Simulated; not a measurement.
# Al_i (6-fold void) in AlGaN2 (P3m1), charge +1

One charge state (+1) of a self-interstitial in AlGaN2 (P3m1), run in a cell of 72 host atoms with 1 Al put in.

Main program and level: unnamed code; plane-wave PAW DFT, PBEsol and r2SCAN; relaxation and single points of a defect supercell at fixed charge in a uniform background.

Report form: the programs' logs are mostly left out.

**1. The structure**

The cell holds 73 atoms: 19 Al, 18 Ga and 36 N. Its edges and angles: a = 9.440 Å, b = 9.440 Å, c = 10.193 Å, α = 90.0°, β = 90.0°, γ = 120.0°. It derives from AlGaN2 (space group P3m1). Nearest the centre at fractional (0.209, 0.271, 0.152): Al73 at 0.00 Å, N3 at 1.86 Å, N11 at 1.86 Å, Al37 at 1.86 Å, Ga2 at 1.86 Å, Ga10 at 1.86 Å, N36 at 1.93 Å, N51 at 2.80 Å. The cell carries charge +1.

Screening for the image-charge correction: ε∞ = (5.11, 5.11, 5.28), ε0 = (9.11, 9.11, 10.27), from a response run on this crystal (DFPT, PBEsol) at that run's own cell.

The cell's shortest repeat is 9.4 Å.

**2. Relaxing the atoms, PBEsol**

Each atom starts 0.05 Å or so off its site in a random direction: a symmetric start keeps its symmetry, and would miss off-centre moves and Jahn–Teller distortions. Forces are taken at one point at (¼, ¼, ¼). The cell holds 1 electron fewer than the neutral one, with a uniform background that keeps it neutral on the whole.

The input, qp1.relax/input.yaml:

```yaml
crystal:
  lattice:
    - [9.44005648, 0.0, 0.0]
    - [-4.72002824, 8.17532872, 0.0]
    - [0.0, 0.0, 10.19263602]
  atoms:
    - { symbol: Al, position: [0.0, 0.0, 0.49976451] }
    - { symbol: Ga, position: [0.22222222, 0.11111111, 0.24860215] }
    - { symbol: "N", position: [0.22222222, 0.11111111, 0.05627952] }
    - { symbol: "N", position: [0.0, 0.0, 0.31355382] }
    - { symbol: Al, position: [0.0, 0.0, 0.99976451] }
    - { symbol: Ga, position: [0.22222222, 0.11111111, 0.74860215] }
    - { symbol: "N", position: [0.22222222, 0.11111111, 0.55627952] }
    - { symbol: "N", position: [0.0, 0.0, 0.81355382] }
    - { symbol: Al, position: [0.0, 0.33333333, 0.49976451] }
    - { symbol: Ga, position: [0.22222222, 0.44444444, 0.24860215] }
    - { symbol: "N", position: [0.22222222, 0.44444444, 0.05627952] }
    - { symbol: "N", position: [0.0, 0.33333333, 0.31355382] }
    - { symbol: Al, position: [0.0, 0.33333333, 0.99976451] }
    - { symbol: Ga, position: [0.22222222, 0.44444444, 0.74860215] }
    - { symbol: "N", position: [0.22222222, 0.44444444, 0.55627952] }
    - { symbol: "N", position: [0.0, 0.33333333, 0.81355382] }
    - { symbol: Al, position: [0.0, 0.66666667, 0.49976451] }
    - { symbol: Ga, position: [0.22222222, 0.77777778, 0.24860215] }
    - { symbol: "N", position: [0.22222222, 0.77777778, 0.05627952] }
    - { symbol: "N", position: [0.0, 0.66666667, 0.31355382] }
    - { symbol: Al, position: [0.0, 0.66666667, 0.99976451] }
    - { symbol: Ga, position: [0.22222222, 0.77777778, 0.74860215] }
    - { symbol: "N", position: [0.22222222, 0.77777778, 0.55627952] }
    - { symbol: "N", position: [0.0, 0.66666667, 0.81355382] }
    - { symbol: Al, position: [0.33333333, 0.0, 0.49976451] }
    - { symbol: Ga, position: [0.55555556, 0.11111111, 0.24860215] }
    - { symbol: "N", position: [0.55555556, 0.11111111, 0.05627952] }
    - { symbol: "N", position: [0.33333333, 0.0, 0.31355382] }
    - { symbol: Al, position: [0.33333333, 0.0, 0.99976451] }
    - { symbol: Ga, position: [0.55555556, 0.11111111, 0.74860215] }
    - { symbol: "N", position: [0.55555556, 0.11111111, 0.55627952] }
    - { symbol: "N", position: [0.33333333, 0.0, 0.81355382] }
    - { symbol: Al, position: [0.33333333, 0.33333333, 0.49976451] }
    - { symbol: Ga, position: [0.55555556, 0.44444444, 0.24860215] }
    - { symbol: "N", position: [0.55555556, 0.44444444, 0.05627952] }
    - { symbol: "N", position: [0.33333333, 0.33333333, 0.31355382] }
    - { symbol: Al, position: [0.33333333, 0.33333333, 0.99976451] }
    - { symbol: Ga, position: [0.55555556, 0.44444444, 0.74860215] }
    - { symbol: "N", position: [0.55555556, 0.44444444, 0.55627952] }
    - { symbol: "N", position: [0.33333333, 0.33333333, 0.81355382] }
    - { symbol: Al, position: [0.33333333, 0.66666667, 0.49976451] }
    - { symbol: Ga, position: [0.55555556, 0.77777778, 0.24860215] }
    - { symbol: "N", position: [0.55555556, 0.77777778, 0.05627952] }
    - { symbol: "N", position: [0.33333333, 0.66666667, 0.31355382] }
    - { symbol: Al, position: [0.33333333, 0.66666667, 0.99976451] }
    - { symbol: Ga, position: [0.55555556, 0.77777778, 0.74860215] }
    - { symbol: "N", position: [0.55555556, 0.77777778, 0.55627952] }
    - { symbol: "N", position: [0.33333333, 0.66666667, 0.81355382] }
    - { symbol: Al, position: [0.66666667, 0.0, 0.49976451] }
    - { symbol: Ga, position: [0.88888889, 0.11111111, 0.24860215] }
    - { symbol: "N", position: [0.88888889, 0.11111111, 0.05627952] }
    - { symbol: "N", position: [0.66666667, 0.0, 0.31355382] }
    - { symbol: Al, position: [0.66666667, 0.0, 0.99976451] }
    - { symbol: Ga, position: [0.88888889, 0.11111111, 0.74860215] }
    - { symbol: "N", position: [0.88888889, 0.11111111, 0.55627952] }
    - { symbol: "N", position: [0.66666667, 0.0, 0.81355382] }
    - { symbol: Al, position: [0.66666667, 0.33333333, 0.49976451] }
    - { symbol: Ga, position: [0.88888889, 0.44444444, 0.24860215] }
    - { symbol: "N", position: [0.88888889, 0.44444444, 0.05627952] }
    - { symbol: "N", position: [0.66666667, 0.33333333, 0.31355382] }
    - { symbol: Al, position: [0.66666667, 0.33333333, 0.99976451] }
    - { symbol: Ga, position: [0.88888889, 0.44444444, 0.74860215] }
    - { symbol: "N", position: [0.88888889, 0.44444444, 0.55627952] }
    - { symbol: "N", position: [0.66666667, 0.33333333, 0.81355382] }
    - { symbol: Al, position: [0.66666667, 0.66666667, 0.49976451] }
    - { symbol: Ga, position: [0.88888889, 0.77777778, 0.24860215] }
    - { symbol: "N", position: [0.88888889, 0.77777778, 0.05627952] }
    - { symbol: "N", position: [0.66666667, 0.66666667, 0.31355382] }
    - { symbol: Al, position: [0.66666667, 0.66666667, 0.99976451] }
    - { symbol: Ga, position: [0.88888889, 0.77777778, 0.74860215] }
    - { symbol: "N", position: [0.88888889, 0.77777778, 0.55627952] }
    - { symbol: "N", position: [0.66666667, 0.66666667, 0.81355382] }
    - { symbol: Al, position: [0.209209, 0.271271, 0.152244] }
  host:
    repeats: [3, 3, 2]
    atoms:
      - { symbol: Al, position: [0.0, 0.0, 0.99952902] }
      - { symbol: Ga, position: [0.66666667, 0.33333333, 0.4972043] }
      - { symbol: "N", position: [0.66666667, 0.33333333, 0.11255905] }
      - { symbol: "N", position: [0.0, 0.0, 0.62710764] }
total_charge: 1
basis:
  ecutwfc: 420
  xc_grid: 2
hamiltonian:
  xc: pbesol
kpoints:
  mp_grid: { grid: [1, 1, 1], shift: [0.25, 0.25, 0.25] }
scf:
  occupations: { method: fixed }
  max_iter: 80
output:
  forces: true
  charged_corrections:
    epsilon: [5.11, 5.11, 5.28]
    static_epsilon: [9.11, 9.11, 10.27]
    defect_position: [0.209209, 0.271271, 0.152244]
relax:
  f_tol: 0.02
  max_steps: 80
  random_displacement: { amplitude: 0.05, seed: 3784 }
checkpoint:
  write: "../qp1.relax.run"
  compress: false
  write_wavefunctions: true
  write_every: 100000
```

Command:

```
> dft run input.yaml --threads 4 --pin off --max-ram 7536MiB --backend cpu --events-out ev --progress --plain --runs-dir out
```

Wall time 2.7 min (4 threads of Arm Neoverse V2, shared host); peak memory 1.6 GiB; 10 min of CPU time.

The steps of the relaxation:

```tsv
step	energy less that of the first step (eV)	largest force component (eV/Å)
1	0.0000	14.3145
2	-7.4235	6.3173
3	-10.3946	1.0516
4	-10.8746	0.5730
5	-11.0940	0.4854
6	-11.1863	0.3995
7	-11.3339	0.4335
8	-11.4164	0.3760
9	-11.3914	0.7161
10	-11.4839	0.2498
11	-11.5386	0.3903
12	-11.6190	0.4649
13	-11.7242	0.7052
14	-11.7391	0.2726
15	-11.7641	0.1134
16	-11.7626	0.1674
17	-11.7692	0.0241
18	-11.7694	0.0087
```

Relaxation steps 9, 16 were tried and not accepted.

The atoms that moved most (Å, from the sites as typed, ahead of the random displacement, the mean shift of all atoms taken out):

```tsv
atom	dx	dy	dz	length
Al73	-0.461	-0.526	-0.369	0.791
N3	-0.060	0.045	-0.520	0.525
Ga2	-0.118	0.083	0.441	0.464
Al37	0.182	0.103	-0.284	0.353
Al5	0.012	-0.194	-0.285	0.345
N36	0.066	0.195	0.250	0.324
N4	-0.123	-0.135	0.245	0.306
N40	0.034	0.076	-0.205	0.221
```

The largest force component ends at 0.0087 eV/Å, within the tolerance of 0.02 eV/Å. The energy fell by 11.77 eV, counted from the randomly displaced start.

Neighbours of Al73 at the end:

```tsv
atom	distance (Å)
N3	1.859
N51	1.946
N11	1.948
Ga2	2.279
Al5	2.401
Al37	2.402
Al13	2.528
Ga10	2.536
Ga50	2.538
```

**3. Levels and charges at this geometry**

Defect states can disperse in a cell of this size, so the energy is taken again at a 2×2×2 shifted mesh, on the relaxed structure. This run also reports how far each state near the gap is spread.

The sampling is now a 2×2×2 shifted mesh.

The input, qp1.point/input.yaml:

```yaml
crystal:
  checkpoint: "../qp1.relax.run"
  host: checkpoint
total_charge: 1
basis:
  ecutwfc: 420
  xc_grid: 2
hamiltonian:
  xc: pbesol
kpoints:
  mp_grid: { grid: [2, 2, 2], shift: [0.5, 0.5, 0.5] }
scf:
  occupations: { method: fermi_dirac, width: 0.01 }
  max_iter: 80
output:
  forces: true
  eigenvalues: true
  charged_corrections:
    epsilon: [5.11, 5.11, 5.28]
    static_epsilon: [9.11, 9.11, 10.27]
    defect_position: [0.209209, 0.271271, 0.152244]
  eigenstates: { localisation: true }
  populations: true
  band_densities: [{ bands: [v1, v1] }, { bands: [c1, c1] }]
  write_density: true
  write_potential: true
  volumetric_format: npy
  elf: true
checkpoint:
  read: "../qp1.relax.run"
  write: "../qp1.point.run"
  compress: false
  write_wavefunctions: false
  write_every: 100000
```

Run time: 69 s. Hardware: 4 threads; peak memory 4.4 GiB; 4.5 min of CPU time.

Under PBEsol at a 2×2×2 shifted mesh the largest force component on this structure is 0.09 eV/Å.

From eigenstates.tsv, first k-point; energies on the run's zero. The participation number counts the atoms that a state is spread over, of 73; bands count from 0.

```tsv
spin	band	energy (eV)	occupation	participation	largest share on	share
both	229	8.084	2.00	32.9	N4	0.06
both	230	8.153	2.00	37.9	N32	0.05
both	231	8.187	2.00	36.4	N71	0.05
both	232	8.281	2.00	41.0	N32	0.05
both	233	8.366	2.00	40.7	N4	0.04
both	234	10.927	2.00	9.0	Al73	0.20
both	235	12.671	0.00	39.3	N51	0.06
both	236	12.746	0.00	32.6	Ga10	0.07
both	237	12.928	0.00	53.9	Al73	0.05
both	238	13.215	0.00	52.5	Al37	0.04
both	239	13.388	0.00	55.5	Ga10	0.05
```

Under PBEsol at the first k-point of a 2×2×2 shifted mesh, the highest filled state is spread over 9 of 73 atoms, and the lowest empty one, 1.74 eV above it, is spread over 39 of 73 atoms.

Löwdin populations of the atoms near the centre, and their excess over far atoms of the same element, which can also hold differences between inequivalent host sites (the log counts sites from 0):

```tsv
atom	distance from the centre (Å)	electrons	excess
Al73	0.79	2.273	0.379
N11	1.76	5.893	0.029
Ga10	2.00	12.274	0.016
Ga2	2.03	12.498	0.240
N3	2.12	5.973	0.108
Al37	2.20	1.890	-0.003
N36	2.24	5.796	-0.068
N51	2.68	5.892	0.028
```

Smooth density of the highest filled band in the bc plane at fractional x = 0.209, through the centre, with atoms of Ga and N within 0.45 Å of it.

Ten steps, logarithmic in the rise over the least value, from '_' (0.00 Å⁻³) to '@' (0.30 Å⁻³), each cell a mean:
```
::++%%%%++..__________::::::::..____________________
::++****++::__________........____________________..
::--====--::________________________________________
__..::::::__________________________________________
____....____________________________________________
____....____________________________________________
____....____________________________________________
____________________________________________________
____________________________________________________
______________________....__________________________
____..::..____________..____________________________
____....____________......__________________________
____________________________________________________
____..........______________________________________
__..::::..........__________________________________
__::----..__......__________________________________
__::++++====::..______....__________________________
::==++--**##**++--::..--::__________________________
--++**##%%%%%%##**==....__________________________..
::==**##%%%%%%##**==..______________________________
__..--==******++==::::--::__________________________
..--++++--::::::..--****--__________________________
::**@@@@##==..__..--++++::....________..____________
__--##@@**--______....----::::..____________________
```
Columns run along b (9.4 Å), rows up along c (10.2 Å). Atoms in or near the plane, at fractional coordinates: Ga at (0.12, 0.29), N at (0.12, 0.01), Ga at (0.11, 0.75), N at (0.11, 0.56), Ga at (0.45, 0.27), N at (0.43, 0.05), Ga at (0.45, 0.75), N at (0.45, 0.56), Ga at (0.78, 0.25), N at (0.78, 0.06), Ga at (0.78, 0.75), N at (0.78, 0.56).

Smooth density of the lowest empty band in the bc plane at fractional x = 0.209, through the centre, with atoms of Ga and N within 0.45 Å of it.

Ten even steps from '0' (-0.012 Å⁻³) to '9' (0.058 Å⁻³), each cell a mean:
```
22563222221222333221111222
22232212222222222221111222
11222111222222222222111111
11111111122222111122221111
11222111112222111122221111
22112221121112211221012111
22112222122112222221122111
22222222111111222222111111
11221111111111111111211111
12332111112222111123321111
12342111112332111123321111
12222111111221111112221111
21111111111111121111111222
22222221111111222111111222
22222211111222211112221111
22222111112222111112221111
22102211222222211111221111
23213322232013211111112111
24555433344333221111112222
23444433333222222111112222
22223333222221222112211222
11222222225962122123321222
22552222225962222123421122
23542122222322222212221122
```
Columns run along b (9.4 Å), rows up along c (10.2 Å). Atoms in or near the plane, at fractional coordinates: Ga at (0.12, 0.29), N at (0.12, 0.01), Ga at (0.11, 0.75), N at (0.11, 0.56), Ga at (0.45, 0.27), N at (0.43, 0.05), Ga at (0.45, 0.75), N at (0.45, 0.56), Ga at (0.78, 0.25), N at (0.78, 0.06), Ga at (0.78, 0.75), N at (0.78, 0.56).

ELF in the bc plane at fractional x = 0.209, through the centre, with atoms of Ga and N within 0.45 Å of it. It is the smooth field of the valence electrons, not physical close to the nuclei.

Ten even steps from '_' (0.03) to '@' (0.81), each cell a mean:
```
%%@@%%##@@%%==::--**##%%##++--....==**######**--..--
--**%%@@##++::__....::::............................
....::--::........________..::----::________..::--::
::..........------::......::--++++--::......::==++==
::........::==++==::......::--****--::......::==**++
::..____..::==++--::______..::====::..______::--++==
::..____..::::::::::..____..::::::::::____..::::::::
..::::::::..____..::::::::::..____..::::::::::..____
==##%%%%##==..__..==##%%%%**--..__--**%%%%##++::__..
##@@####@@%%--..==%%@@####@@**::..**@@%%##@@%%==..--
@@@@====@@@@++::**@@%%::++@@%%--::##@@**::%%@@**::==
%%@@%%%%@@%%==..++@@@@%%%%@@%%--::##@@@@%%@@@@**::==
==**####**==....::==**####**==....==**######++--....
..................__................................
::..........::--::......__..::----::________..::==--
--::..__..::------::::::::::--++++==::......::==**++
--..__..__::::::::::..____::--++**==::......::==****
::::____..--==::::::______..--====--::______::--++==
::::----++##%%**--::..__..::::::::::::______::::::::
__::--++%%@@@@**==------::::..____..::::::::::..____
__..::--====::::==**%%%%##++::____--**##%%##++::____
==**######==..::##@@%%##@@%%==..::**@@%%##@@%%++....
%%@@@@%%@@@@==--%%@@++::%%@@**::--%%@@**::%%@@##::--
@@@@==::%%@@++--**@@%%%%@@@@**::--%%@@@@%%@@@@**::==
```
Columns run along b (9.4 Å), rows up along c (10.2 Å). Atoms in or near the plane, at fractional coordinates: Ga at (0.12, 0.29), N at (0.12, 0.01), Ga at (0.11, 0.75), N at (0.11, 0.56), Ga at (0.45, 0.27), N at (0.43, 0.05), Ga at (0.45, 0.75), N at (0.45, 0.56), Ga at (0.78, 0.25), N at (0.78, 0.06), Ga at (0.78, 0.75), N at (0.78, 0.56).

**4. Single point on the relaxed structure, r2SCAN**

r2SCAN on the same structure is run to see how far the result rests on the functional, though not on the errors that semilocal functionals share; the sampling changes too, to one point at (¼, ¼, ¼), so differences hold both changes.

The sampling is now one point at (¼, ¼, ¼).

The input, qp1.r2scan/input.yaml:

```yaml
crystal:
  checkpoint: "../qp1.relax.run"
  host: checkpoint
total_charge: 1
basis:
  ecutwfc: 500
  xc_grid: 2
hamiltonian:
  xc: r2scan
kpoints:
  mp_grid: { grid: [1, 1, 1], shift: [0.25, 0.25, 0.25] }
scf:
  occupations: { method: fermi_dirac, width: 0.01 }
  max_iter: 80
output:
  forces: true
  eigenvalues: true
  charged_corrections:
    epsilon: [5.11, 5.11, 5.28]
    static_epsilon: [9.11, 9.11, 10.27]
    defect_position: [0.209209, 0.271271, 0.152244]
checkpoint:
  write: "../qp1.r2scan.run"
  compress: false
  write_wavefunctions: false
  write_every: 100000
```

The job ended after 28 s (4 threads; peak memory 2 GiB).

Under r2SCAN at one point at (¼, ¼, ¼) the largest force component on this structure is 0.29 eV/Å, so it isn't at rest in these settings. Filled and empty levels lie 2.10 eV apart, against 1.73 eV under PBEsol at the same k-points.

From the caveats of place-levels on the PBEsol run of this state at a 2×2×2 shifted mesh, each cut to its opening words:

- charge +1: it parts from the run at its places by a charge that spreads by about 2.7 Å along one vector (1.4 Å or more is wide), by its potential at epsilon [5.11, 5.11, [...]
- charge +1: the far atoms show a dipole or second moment of the defect's charge, for which the correction takes or leaves out 0.073 eV: further moments aren't read, and [...]

**5. What came out**

```yaml
charge: +1
total_moment: none, the run has no spin polarisation
energy_gained_in_the_first_finished_relaxation_of_this_state_as_set_up: 11.77 eV, from the start as set up
largest_displacement_from_the_places_given_at_the_start_pbesol: 0.79 Å
neighbours_of_al73_pbesol: N 1.86, N 1.95, N 1.95, Ga 2.28, Al 2.40, Al 2.40 Å
highest_filled_state_at_the_first_k_point: spread over 9 of 73 atoms
lowest_empty_state_at_the_first_k_point: 1.74 eV above it, spread over 39 of 73 atoms
```

In words: At charge +1 the cell relaxes by 11.77 eV from its start (a figure that depends in part on that start) in its first finished relaxation; after the last one (PBEsol) atoms stand up to 0.79 Å from the places given at the start; at the first k-point the highest filled state is spread over 9 of 73 atoms and the lowest empty one lies 1.74 eV above it. place-levels (PBEsol) holds charge +1 at 0 μB, and puts (+2/+1) at 2.06 eV and (+1/0) at 3.26 eV (with band filling) above the valence top, with a gap of 2.82 eV. The energy fell by 11.769 eV from the randomly displaced start; against the sites as typed, Al73 ends farthest off, by 0.79 Å, once the mean shift is taken out. Al73 ends 0.79 Å from where it was put, so the defect's name tells the start alone. Against a neutral run at the same places, place-levels reads the difference in charge as wide (2.70 Å where it is widest against the cell, wide from 1.42 Å); the carrier so read can be that of either run. Limits: PBEsol makes the gap too small and tends to spread out bound carriers.

[Logs are printed without paths, hosts, clocks, repeated set-up lines and the standing remarks that a program may print on its own settings, such as how far it seeks lower states.]

[Hosts, paths, dates, database ids (printed as entryN), source tags and the programs' standing remarks are cut or masked in the printed files.]

[A defect's name tells the site on which it was built; relaxed atoms can leave that site.]

[For some hosts the program warned that the k-mesh of the response run may be too coarse for force constants and the static dielectric constant; such warnings are not shown here.]
